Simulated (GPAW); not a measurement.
A computed O K-edge spectrum of one site in a crystal of Ag, Nb and O, with its zero at a photon energy of about 524.3 eV (raw 533.2 eV, less 8.8 eV of added terms; LDA puts this hole about 4 eV below PBE, itself good to a few eV). Method: GPAW, LDA, full core hole (charged cell) in a small cell, dipole transitions, broadening that rises with energy.

Energy from the lowest empty level; intensity scaled to a mean of 1 over the first 20 eV:

```tsv
E (eV)	intensity
-2.0	0.00
-1.5	0.00
-1.0	0.00
-0.5	0.01
0.0	0.07
0.5	0.31
1.0	0.74
1.5	1.40
2.0	2.07
2.5	1.25
3.0	0.81
3.5	0.94
4.0	0.84
4.5	0.83
5.0	0.89
5.5	0.93
6.0	1.10
6.5	1.66
7.0	2.03
7.5	1.93
8.0	1.66
8.5	1.26
9.0	0.85
9.5	0.51
10.0	0.29
10.5	0.24
11.0	0.38
11.5	0.75
12.0	1.24
12.5	1.58
13.0	1.58
13.5	1.30
14.0	0.94
14.5	0.67
15.0	0.54
15.5	0.51
16.0	0.54
16.5	0.61
17.0	0.71
17.5	0.84
18.0	0.98
18.5	1.12
19.0	1.21
19.5	1.25
20.0	1.22
20.5	1.13
21.0	0.99
21.5	0.83
22.0	0.66
22.5	0.52
23.0	0.42
23.5	0.36
24.0	0.33
24.5	0.33
25.0	0.36
25.5	0.41
26.0	0.47
26.5	0.53
27.0	0.60
27.5	0.66
28.0	0.72
28.5	0.77
29.0	0.83
29.5	0.89
30.0	0.96
30.5	1.03
31.0	1.11
31.5	1.20
32.0	1.28
```

Question: Which coordination does this site have?

A K edge sees empty p states; the first features are O p mixed into the empty d states of the Nb neighbours, and the broad ones above probably into the cations' higher empty bands. It is atom 3 of NbAgO3 (Pm-3m), with 2 Nb at 2.01 Å (linear, site symmetry 4/mmm). Its main maxima below 24 eV lie at 2.0 eV (2.07), 3.5 eV (0.94), 7.1 eV (2.04), 12.7 eV (1.63) and 19.5 eV (1.25). A near-edge spectrum doesn't fix the structure by itself; it is matched against candidates. The mesh is coarse (0.28 Å⁻¹ between points), so small maxima may be mesh ripples. Lifetime broadening is put in by hand, and intensities beyond about 20 eV depend on it and on the partial waves; weight that the partial waves miss at high energy is lost. The structure is a computed Materials Project entry and may be a hypothetical form.

Wall times of the underlying runs (GPAW, LDA, NbAgO3, cutoff 500 eV), all on 4 MPI ranks of Arm Neoverse V2, shared host:

| run | atoms | k-mesh | spectrum's k-mesh | empty bands | core hole | wall time |
| --- | --- | --- | --- | --- | --- | --- |
| SCF | 5 | 6×6×6 | – | – | – | 12 s |
| core-level spectrum | 20 | 3×3×3 | 4×4×4 | 178 | FCH | 4.9 min |

[Banner, clock and machine lines of the logs are left out without a mark of their own.]

[Logs are printed without paths, hosts, clocks, repeated set-up lines and the standing remarks that a program may print on its own settings, such as how far it seeks lower states.]

[Hosts, paths, dates, database ids (printed as entryN), source tags and the programs' standing remarks are cut or masked in the printed files.]

[Lists of maxima count a maximum above −3 eV only where it reaches 4 % of the highest in the window and stands out from its surroundings by 2 % of it (1.5 % where it reaches 55 %); shoulders and weaker maxima are passed over, and of the rest the first, up to two pre-edge ones and the few strongest are named.]
